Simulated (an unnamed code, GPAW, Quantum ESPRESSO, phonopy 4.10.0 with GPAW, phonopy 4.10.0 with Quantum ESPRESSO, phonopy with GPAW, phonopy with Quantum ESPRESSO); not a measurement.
**Mg (Magnesium): what a setting does to phonons from forces**

Wanted: convergence of finite-displacement phonons of Mg (Magnesium).

Method: DFT PBE, scalar-relativistic, plane waves, JTH PAW pseudopotentials (first level), in Quantum ESPRESSO 7.5.

## 1. Set-up

The structure is hexagonal, space group P6_3/mmc (No. 194). The conventional cell has a = 3.209 Å, b = 3.209 Å, c = 5.210 Å, α = 90.00°, β = 90.00°, γ = 120.00°. Nearest to Mg lie 12 Mg at 3.20 to 3.21 Å.

As a file:

```cif
data_structure
_symmetry_space_group_name_H-M 'P6_3/mmc'
_symmetry_Int_Tables_number 194
_cell_length_a 3.2093
_cell_length_b 3.2093
_cell_length_c 5.2103
_cell_angle_alpha 90.000
_cell_angle_beta 90.000
_cell_angle_gamma 120.000
_cell_volume 46.47
loop_
_atom_site_label
_atom_site_type_symbol
_atom_site_symmetry_multiplicity
_atom_site_Wyckoff_symbol
_atom_site_fract_x
_atom_site_fract_y
_atom_site_fract_z
_atom_site_occupancy
Mg1 Mg 2 c 0.33333 0.66667 0.25000 1
```

## 2. A probe with smearing

A cheap run with smearing and empty bands tells whether the crystal has a gap, which sets the smearing width and the k meshes later on.

This step: DFT PBE, scalar-relativistic, plane waves, PAW; PAW set soft_1 (unnamed code).

input.yaml reads:

```yaml
crystal:
  lattice:
    - [3.2093, 0.0, 0.0]
    - [-1.60465, 2.77933533, 0.0]
    - [0.0, 0.0, 5.2103]
  atoms:
    - { symbol: Mg, position: [0.33333333, 0.66666667, 0.25] }
    - { symbol: Mg, position: [0.66666667, 0.33333333, 0.75] }
kpoints:
  mp_grid: { grid: [6, 6, 4] }
hamiltonian:
  xc: pbe
  pseudopotentials: { kind: paw, paw: { folder: soft_1 } }
scf:
  occupations: { method: gaussian, width: 0.1 }
output:
  forces: true
  stress: true
  eigenvalues: true
```

Run with:

```
dft run input.yaml --threads 2 --pin off --max-ram 5120MiB --backend cpu --events-out ev --progress --plain --runs-dir out
```

Numbers of over 12 decimals in the logs are rounded to 6 here.

What it wrote:

```text
Engine: dft, aarch64-unknown-linux-gnu
Pseudopotentials: kind: paw
Pseudopotential: Mg, paw, valence charge 10, recommended cutoff 420 eV (normal), soft_1/Mg.paw
Functional definition: PBE
  parameter kappa = 0.804
  parameter beta = 0.066725
  exchange = pbe_x(kappa = kappa, mu = beta*pi^2/3)
  correlation = pbe_c(beta = beta)
Crystal: 2 atoms, lattice volume = 46.474 Å³
Basis set: ecut = 420 eV, 941 PW (Γ), exchange–correlation on 48×48×72 points (8 copies of the dense FFT grid, shifted against one another)
Bands: 14, of which v1, the nominal top of the filled ones, is band 10 counted from 1 (9 counted from 0)
Symmetry: 24 space group operations
Space group: P63/mmc (ITA 194), of the structure as read, at distance tolerance 3.6e-5 Å
k-points: 21 of 144
Non-local potential: Mg, projectors of the file, l = 0: 3, l = 1: 2, l = 2: 1
[...]
E_aug_tail   = -0.000291  (compensation charges beyond the density's cutoff)
  E_ewald      = -1457.391822
  E_smearing   = -0.007222  (= −TS)
  E_closure    = 0.000000  (closes the sum)
  Σ components = -3847.541554   (vs F -3847.541554, Δ=0.00e0)
--- Forces (eV/Å), atoms counted from 1 ---
  atom   1  Mg    -0.00000000    -0.00000000     0.00000000
  atom   2  Mg    -0.00000000     0.00000000     0.00000000
  max |Σ_I F_I| component: 2.78e-17 eV/Å
--- Stress (GPa, compression-positive) ---
       -0.441644      -0.000000       0.000000
        0.000000      -0.441644       0.000000
        0.000000       0.000000      -0.366939
  P = ⅓ Tr σ = -0.4167 GPa (-4.167 kbar)
--- Band table (eV; the first three rows and the last of 21) ---
  k-point 0: bands = [... 6 lower, -37.2478, -37.2478, -1.3692, 3.8522, 4.2684, 16.3704, 16.3704, 16.4706]
  k-point 1: bands = [... 6 lower, -37.2485, -37.2485, -1.0210, 1.7138, 7.0083, 14.4492, 16.6380, 16.6380]
  k-point 2: bands = [... 6 lower, -37.2502, -37.2502, 0.0148, 0.0148, 10.5048, 10.5048, 17.1110, 17.1110]
  k-point 20: bands = [... 6 lower, -37.2546, -37.2546, 5.7157, 5.7157, 6.1907, 6.1907, 7.0259, 7.0259]
[key lines of the parts left out:]
SCF converged after 6 iterations
Free energy (F): -3847.541554 eV
Fermi energy:    5.373529 eV
```

Elapsed: 0.38 s, on 2 threads of Arm Neoverse V2, shared host; peak memory 0.24 GiB; 0.66 s of CPU time.

Worked out from the results:

| Quantity | Value |
| --- | --- |
| pressure | -0.4167 GPa |
| volume per atom | 23.24 Å³ |
| gap on the k-mesh | 0 eV |

No gap opens on this mesh, so smearing is kept; the start stands at -0.42 GPa.

## 3. Relaxing the cell, Quantum ESPRESSO PBE

A level has its own equilibrium cell, which is sought here; levels that aren't relaxed below take the first one's cell. Plane waves with JTH PAW potentials: the basis doesn't move with the atoms and converges with the cutoff.

This step: DFT PBE, scalar-relativistic, plane waves, JTH PAW pseudopotentials (Quantum ESPRESSO 7.5).

relax.py reads:

```python
import os
import numpy as np
from ase.io import read, write
from ase.calculators.espresso import Espresso, EspressoProfile
from ase.constraints import FixSymmetry
from ase.optimize import BFGS
from ase.filters import FrechetCellFilter

def calculator(label):
    return Espresso(profile=EspressoProfile(command='mpirun -n 2 pw.x -nk 2', pseudo_dir=os.path.abspath('pseudo')), directory=label,
                    pseudopotentials={'Mg': 'Mg.upf'}, kpts=(15, 15, 8),
                    input_data=dict(ecutwfc=68.0, ecutrho=340.0, occupations='smearing', smearing='fd', degauss=0.00735, conv_thr=1e-10,
                                    mixing_beta=0.7, electron_maxstep=200, tprnfor=True, tstress=True))

atoms = read('POSCAR')
atoms.set_constraint(FixSymmetry(atoms, symprec=1e-3))
atoms.calc = calculator('relax')
opt = BFGS(FrechetCellFilter(atoms), trajectory='relax.traj')
if not opt.run(fmax=0.002, steps=80):
    raise RuntimeError('relaxation not converged')
print('cell', atoms.cell.cellpar().round(4), 'volume per atom', round(atoms.get_volume() / len(atoms), 4))
```

POSCAR reads:

```
Mg
 1.0000000000000000
     3.2092999999999998    0.0000000000000000    0.0000000000000000
    -1.6046499999999999    2.7793353299999999    0.0000000000000000
     0.0000000000000000    0.0000000000000000    5.2103000000000002
 Mg 
   2
Direct
  0.3333333300000000  0.6666666700000001  0.2500000000000000
  0.6666666700000000  0.3333333300000000  0.7500000000000000
```

Run with:

```
python relax.py
```

What it wrote:

```text
[clock times left out]
Step          Energy          fmax
BFGS:    0    -3847.736584        0.101493
BFGS:    1    -3847.736748        0.094492
BFGS:    2    -3847.737721        0.027502
BFGS:    3    -3847.737736        0.024035
BFGS:    4    -3847.737777        0.011123
BFGS:    5    -3847.737811        0.007339
BFGS:    6    -3847.737817        0.001994
cell [  3.2175   3.2175   5.1536  90.      90.     120.    ] volume per atom 23.1015
```

The steps of the relaxation:

| step | energy less that of the first step (eV) | volume (Å³) |
| --- | --- | --- |
| 1 | 0.0000 | 46.47 |
| 2 | -0.0002 | 46.44 |
| 3 | -0.0011 | 46.01 |
| 4 | -0.0012 | 46.05 |
| 5 | -0.0012 | 46.15 |
| 6 | -0.0012 | 46.20 |
| 7 | -0.0012 | 46.20 |

| conventional cell, symmetrised | before | after | change |
| --- | --- | --- | --- |
| a (Å) | 3.209 | 3.217 | +0.3 % |
| b (Å) | 3.209 | 3.217 | +0.3 % |
| c (Å) | 5.210 | 5.154 | -1.1 % |
| volume (Å³/atom) | 23.24 | 23.10 | -0.6 % |

Final coordinates:

```xyz
2
Lattice="3.2175 0.0000 0.0000 -1.6087 2.7864 0.0000 0.0000 0.0000 5.1536" Properties=species:S:1:pos:R:3 pbc="T T T"
Mg    0.0000    1.8576    1.2884
Mg    1.6087    0.9288    3.8652
```

Worked out from the results:

* volume per atom: 23.10 Å³

The cutoff is raised for this step, since the stress converges more slowly than the forces and a low one would shrink the cell.

## 4. Displaced cells, Quantum ESPRESSO PBE (own cell)

At the zone centre all cells move alike, so single atoms of the unit cell are moved, by 0.02 Å along the few directions that symmetry leaves unlike. A plane-wave run of another program serves as the yardstick of the series.

forces.py reads:

```python
import os
import numpy as np
from ase.io import read, write
from ase.calculators.espresso import Espresso, EspressoProfile
from glob import glob

def calculator(label):
    return Espresso(profile=EspressoProfile(command='mpirun -n 2 pw.x -nk 2', pseudo_dir=os.path.abspath('pseudo')), directory=label,
                    pseudopotentials={'Mg': 'Mg.upf'}, kpts=(15, 15, 8),
                    input_data=dict(ecutwfc=50.0, ecutrho=250.0, occupations='smearing', smearing='fd', degauss=0.00735, conv_thr=1e-10,
                                    mixing_beta=0.7, electron_maxstep=200, tprnfor=True, tstress=False))

forces = []
for name in sorted(glob('POSCAR-*')):
    atoms = read(name, format='vasp')
    atoms.calc = calculator(name.replace('POSCAR', 'disp'))
    forces.append(atoms.get_forces())
    print(name, 'energy', round(atoms.get_potential_energy(), 6), 'eV  largest force', round(float(abs(forces[-1]).max()), 5), 'eV/A', flush=True)
np.save('forces.npy', np.array(forces))
```

POSCAR reads:

```
Mg
 1.0000000000000000
     3.2174657892568850    0.0000000000000000    0.0000000000000000
    -1.6087328946284427    2.7864071093038110    0.0000000000000000
     0.0000000000000000    0.0000000000000000    5.1536025999999984
 Mg 
   2
Direct
  0.3333333333333333  0.6666666666666666  0.2500000000000000
  0.6666666666666666  0.3333333333333333  0.7500000000000000
```

displace.py reads:

```python
import phonopy
from phonopy.interface.calculator import read_crystal_structure, write_supercells_with_displacements

cell, info = read_crystal_structure('POSCAR', interface_mode='vasp')
ph = phonopy.Phonopy(cell, supercell_matrix=[1, 1, 1], primitive_matrix='P')
ph.generate_displacements(distance=0.02)
write_supercells_with_displacements('vasp', ph.supercell, ph.supercells_with_displacements)
ph.save('phonopy_disp.yaml')
print(len(ph.supercells_with_displacements), 'displaced supercells of', len(ph.supercell), 'atoms')
```

Run with:

```
python displace.py
python forces.py
```

What it wrote:

```text
POSCAR-001 energy -3847.732854 eV  largest force 0.04778 eV/A
```

The largest force component is 0.048 eV/Å. The forces are taken at 50 Ry, well under the cutoff of the relaxation, so they carry a larger basis error.

## 5. From forces to phonons, Quantum ESPRESSO PBE (own cell)

Forces over shifts give the constants, symmetry fills in the rest, and the drift of the forces is removed so that the acoustic modes vanish at Γ.

phonons.py reads:

```python
import numpy as np
import phonopy

ph = phonopy.load('phonopy_disp.yaml', produce_fc=False, is_nac=False)
f = np.load('forces.npy')
ph.forces = f - f.mean(axis=1, keepdims=True)
ph.produce_force_constants()
ph.symmetrize_force_constants()
ph.run_qpoints([[0, 0, 0]])
print('THz', np.round(ph.qpoints.frequencies[0], 3))
ph.set_irreps([0, 0, 0], degeneracy_tolerance=0.05)
ph.show_irreps()
```

Run with:

```
python phonons.py
```

What it wrote:

```text
THz [-0.     0.     0.     3.34   3.34   7.526]

-------------------------------
  Irreducible representations
-------------------------------
q-point: [0. 0. 0.]
Point group: 6/mmm
Point group at q-point: 6/mmm

Original rotation matrices:

     1         2         3         4         5         6
 --------  --------  --------  --------  --------  --------
  1  0  0  -1  0  0   1 -1  0  -1  1  0   0 -1  0   0  1  0
  0  1  0   0 -1  0   1  0  0  -1  0  0   1 -1  0  -1  1  0
  0  0  1   0  0 -1   0  0  1   0  0 -1   0  0  1   0  0 -1

     7         8         9        10        11        12
 --------  --------  --------  --------  --------  --------
 -1  0  0   1  0  0  -1  1  0   1 -1  0   0  1  0   0 -1  0
  0 -1  0   0  1  0  -1  0  0   1  0  0  -1  1  0   1 -1  0
  0  0  1   0  0 -1   0  0  1   0  0 -1   0  0  1   0  0 -1

    13        14        15        16        17        18
 --------  --------  --------  --------  --------  --------
  0 -1  0   0  1  0  -1  0  0   1  0  0  -1  1  0   1 -1  0
 -1  0  0   1  0  0  -1  1  0   1 -1  0   0  1  0   0 -1  0
  0  0 -1   0  0  1   0  0 -1   0  0  1   0  0 -1   0  0  1

    19        20        21        22        23        24
 --------  --------  --------  --------  --------  --------
  0  1  0   0 -1  0   1  0  0  -1  0  0   1 -1  0  -1  1  0
  1  0  0  -1  0  0   1 -1  0  -1  1  0   0 -1  0   0  1  0
  0  0 -1   0  0  1   0  0 -1   0  0  1   0  0 -1   0  0  1

Transformation matrix:

 1.000  0.000  0.000
 0.000  1.000  0.000
 0.000  0.000  1.000

Rotation matrices after transformation matrix:

     E         i        C6        S3        C3        S6
 --------  --------  --------  --------  --------  --------
  1  0  0  -1  0  0   1 -1  0  -1  1  0   0 -1  0   0  1  0
  0  1  0   0 -1  0   1  0  0  -1  0  0   1 -1  0  -1  1  0
  0  0  1   0  0 -1   0  0  1   0  0 -1   0  0  1   0  0 -1

    C2        sgh       C3        S6        C6        S3
 --------  --------  --------  --------  --------  --------
 -1  0  0   1  0  0  -1  1  0   1 -1  0   0  1  0   0 -1  0
  0 -1  0   0  1  0  -1  0  0   1  0  0  -1  1  0   1 -1  0
  0  0  1   0  0 -1   0  0  1   0  0 -1   0  0  1   0  0 -1

   C2''       sgv       C2'       sgd      C2''       sgv
 --------  --------  --------  --------  --------  --------
  0 -1  0   0  1  0  -1  0  0   1  0  0  -1  1  0   1 -1  0
 -1  0  0   1  0  0  -1  1  0   1 -1  0   0  1  0   0 -1  0
  0  0 -1   0  0  1   0  0 -1   0  0  1   0  0 -1   0  0  1

    C2'       sgd      C2''       sgv       C2'       sgd
 --------  --------  --------  --------  --------  --------
  0  1  0   0 -1  0   1  0  0  -1  0  0   1 -1  0  -1  1  0
  1  0  0  -1  0  0   1 -1  0  -1  1  0   0 -1  0   0  1  0
  0  0 -1   0  0  1   0  0 -1   0  0  1   0  0 -1   0  0  1

Character table:

  1 (  -0.000): Not found. Try adjusting tolerance value in IRREPS.
    ( 3,   0.0) ( 3, 180.0) ( 2,   0.0) ( 2, 180.0) ( 0,   0.0) ( 0,   0.0)
    ( 1, 180.0) ( 1,   0.0) ( 0,   0.0) ( 0,   0.0) ( 2,   0.0) ( 2, 180.0)
    ( 1, 180.0) ( 1,   0.0) ( 1, 180.0) ( 1,   0.0) ( 1, 180.0) ( 1,   0.0)
    ( 1, 180.0) ( 1,   0.0) ( 1, 180.0) ( 1,   0.0) ( 1, 180.0) ( 1,   0.0)

  4 (   3.340): E2g
    ( 2,   0.0) ( 2,   0.0) ( 1, 180.0) ( 1, 180.0) ( 1, 180.0) ( 1, 180.0)
    ( 2,   0.0) ( 2,   0.0) ( 1, 180.0) ( 1, 180.0) ( 1, 180.0) ( 1, 180.0)
    ( 0,   0.0) ( 0,   0.0) ( 0,   0.0) ( 0,   0.0) ( 0,   0.0) ( 0,   0.0)
    ( 0,   0.0) ( 0,   0.0) ( 0,   0.0) ( 0,   0.0) ( 0,   0.0) ( 0,   0.0)

  6 (   7.526): B1g
    ( 1,   0.0) ( 1,   0.0) ( 1, 180.0) ( 1, 180.0) ( 1,   0.0) ( 1,   0.0)
    ( 1, 180.0) ( 1, 180.0) ( 1,   0.0) ( 1,   0.0) ( 1, 180.0) ( 1, 180.0)
    ( 1, 180.0) ( 1, 180.0) ( 1,   0.0) ( 1,   0.0) ( 1, 180.0) ( 1, 180.0)
    ( 1,   0.0) ( 1,   0.0) ( 1, 180.0) ( 1, 180.0) ( 1,   0.0) ( 1,   0.0)
```

Worked out from the results:

- highest optical zone-centre mode (no LO-TO term): 251.0 cm⁻¹
- lowest optical zone-centre mode: 111.4 cm⁻¹

No LO-TO term; unit eigenvectors of the mass-weighted matrix. Modes at Γ:

| mode | frequency (cm⁻¹) |
| --- | --- |
| 1 | 0.0 |
| 2 | 0.0 |
| 3 | 0.0 |
| 4 | 111.4 |
| 5 | 111.4 |
| 6 | 251.0 |

Displacements in mode 5 (111.4 cm⁻¹), the largest set to 1:
```
Mg1  0.00 -1.00  0.00
Mg2  0.00  1.00  0.00
```

Displacements in mode 6 (251.0 cm⁻¹), the largest set to 1:
```
Mg1  0.00  0.00  1.00
Mg2  0.00  0.00 -1.00
```

The lowest optical mode at Γ lies at 111 cm⁻¹.

## 6. Displaced cells, cutoff 800 eV

The cutoff sets the plane-wave basis or, with atomic orbitals, the real-space grid on which the energy ripples as atoms move; second derivatives magnify both errors, so it is scanned. Plane waves don't move with the atoms and converge with the cutoff; the PAW setups add fixed atomic parts.

This step: DFT PBE, scalar-relativistic, plane waves, GPAW PAW setups (GPAW 26.7.0).

forces.py reads:

```python
import os
import numpy as np
from ase.io import read, write
from gpaw import GPAW, PW, FermiDirac
from glob import glob
from ase.parallel import parprint, world

def calculator(label):
    return GPAW(mode=PW(800), xc='PBE', kpts={'size': (15, 15, 8), 'gamma': True}, occupations=FermiDirac(0.1),
                convergence={'forces': 1e-4, 'density': 1e-7}, maxiter=200, txt=label + '.txt')

forces = []
for name in sorted(glob('POSCAR-*')):
    atoms = read(name, format='vasp')
    atoms.calc = calculator(name.replace('POSCAR', 'disp'))
    forces.append(atoms.get_forces())
    parprint(name, 'energy', round(atoms.get_potential_energy(), 6), 'eV  largest force', round(float(abs(forces[-1]).max()), 5), 'eV/A', flush=True)
if world.rank == 0:
    np.save('forces.npy', np.array(forces))
```

POSCAR is that of step 4.

displace.py is that of step 4.

Run with:

```
python displace.py
mpirun -n 2 gpaw python forces.py
```

What it wrote:

```text
POSCAR-001 energy -3.244041 eV  largest force 0.04661 eV/A
```

The largest force component is 0.047 eV/Å.

## 7. Force constants by phonopy, cutoff 800 eV

phonons.py is that of step 5.

Run with:

```
python phonons.py
```

What it wrote:

```text
THz [0.    0.    0.    3.806 3.806 7.433]

-------------------------------
  Irreducible representations
-------------------------------
q-point: [0. 0. 0.]
Point group: 6/mmm
Point group at q-point: 6/mmm

Original rotation matrices:

     1         2         3         4         5         6
 --------  --------  --------  --------  --------  --------
  1  0  0  -1  0  0   1 -1  0  -1  1  0   0 -1  0   0  1  0
  0  1  0   0 -1  0   1  0  0  -1  0  0   1 -1  0  -1  1  0
  0  0  1   0  0 -1   0  0  1   0  0 -1   0  0  1   0  0 -1

     7         8         9        10        11        12
 --------  --------  --------  --------  --------  --------
[...]
13        14        15        16        17        18
 --------  --------  --------  --------  --------  --------
[...]
19        20        21        22        23        24
[...]
Transformation matrix:

 1.000  0.000  0.000
 0.000  1.000  0.000
 0.000  0.000  1.000

Rotation matrices after transformation matrix:

     E         i        C6        S3        C3        S6
[...]
C2        sgh       C3        S6        C6        S3
[...]
C2''       sgv       C2'       sgd      C2''       sgv
 --------  --------  --------  --------  --------  --------
[...]
C2'       sgd      C2''       sgv       C2'       sgd
 --------  --------  --------  --------  --------  --------
[...]
1  0  0  -1  0  0   1 -1  0  -1  1  0   0 -1  0   0  1  0
  0  0 -1   0  0  1   0  0 -1   0  0  1   0  0 -1   0  0  1

Character table:

  1 (  -0.000): Not found. Try adjusting tolerance value in IRREPS.
    ( 3,   0.0) ( 3, 180.0) ( 2,   0.0) ( 2, 180.0) ( 0,   0.0) ( 0,   0.0)
    ( 1, 180.0) ( 1,   0.0) ( 0,   0.0) ( 0,   0.0) ( 2,   0.0) ( 2, 180.0)
    ( 1, 180.0) ( 1,   0.0) ( 1, 180.0) ( 1,   0.0) ( 1, 180.0) ( 1,   0.0)
[...]
4 (   3.806): E2g
[...]
6 (   7.433): B1g
[...]
( 1, 180.0) ( 1, 180.0) ( 1,   0.0) ( 1,   0.0) ( 1, 180.0) ( 1, 180.0)
    ( 1,   0.0) ( 1,   0.0) ( 1, 180.0) ( 1, 180.0) ( 1,   0.0) ( 1,   0.0)
```

The highest optical mode goes from 251 cm⁻¹ in the first run to 248 cm⁻¹ in the same cell.

## 8. The two compared: Quantum ESPRESSO PBE JTH PAW 50 (own cell) and GPAW PBE 800

Modes are matched by rank at each shared wavevector, so modes of unlike symmetry can be paired where their order differs.

Worked out from the results:

```yaml
root_mean_square_difference: 12.83 cm⁻¹
largest_difference: 15.56 cm⁻¹
```

Mode numbers are those of the first run; the acoustic modes at Γ are left out. Frequencies side by side, by row:

| q (reciprocal lattice) | mode | Quantum ESPRESSO PBE JTH PAW 50 (own cell) (cm⁻¹) | GPAW PBE 800 (cm⁻¹) |
| --- | --- | --- | --- |
| 0 0 0 | 4 | 111.4 | 127 |
| 0 0 0 | 5 | 111.4 | 127 |
| 0 0 0 | 6 | 251 | 247.9 |

The largest difference on the solved modes is 15.6 cm⁻¹, 6.2 % of the first level's highest frequency, between 111 and 127 cm⁻¹ as paired by rank.

## 9. Forces on displaced atoms, cutoff 200 eV

forces.py: that of step 6 with these lines changed.

```diff
@@ -8,3 +8,3 @@
 def calculator(label):
-    return GPAW(mode=PW(800), xc='PBE', kpts={'size': (15, 15, 8), 'gamma': True}, occupations=FermiDirac(0.1),
+    return GPAW(mode=PW(200), xc='PBE', kpts={'size': (15, 15, 8), 'gamma': True}, occupations=FermiDirac(0.1),
                 convergence={'forces': 1e-4, 'density': 1e-7}, maxiter=200, txt=label + '.txt')
```

POSCAR is that of step 6.

displace.py is that of step 6.

Run with:

```
python displace.py
mpirun -n 2 gpaw python forces.py
```

What it wrote:

```text
POSCAR-001 energy -2.386048 eV  largest force 0.04734 eV/A
```

The largest force component is 0.047 eV/Å.

[end of part 1 of 2]

[Host names and launcher messages were left out of these logs when they were recorded.]

[Logs are printed without paths, hosts, clocks, repeated set-up lines and the standing remarks that a program may print on its own settings, such as how far it seeks lower states.]

[Hosts, paths, dates, database ids (printed as entryN), source tags and the programs' standing remarks are cut or masked in the printed files.]
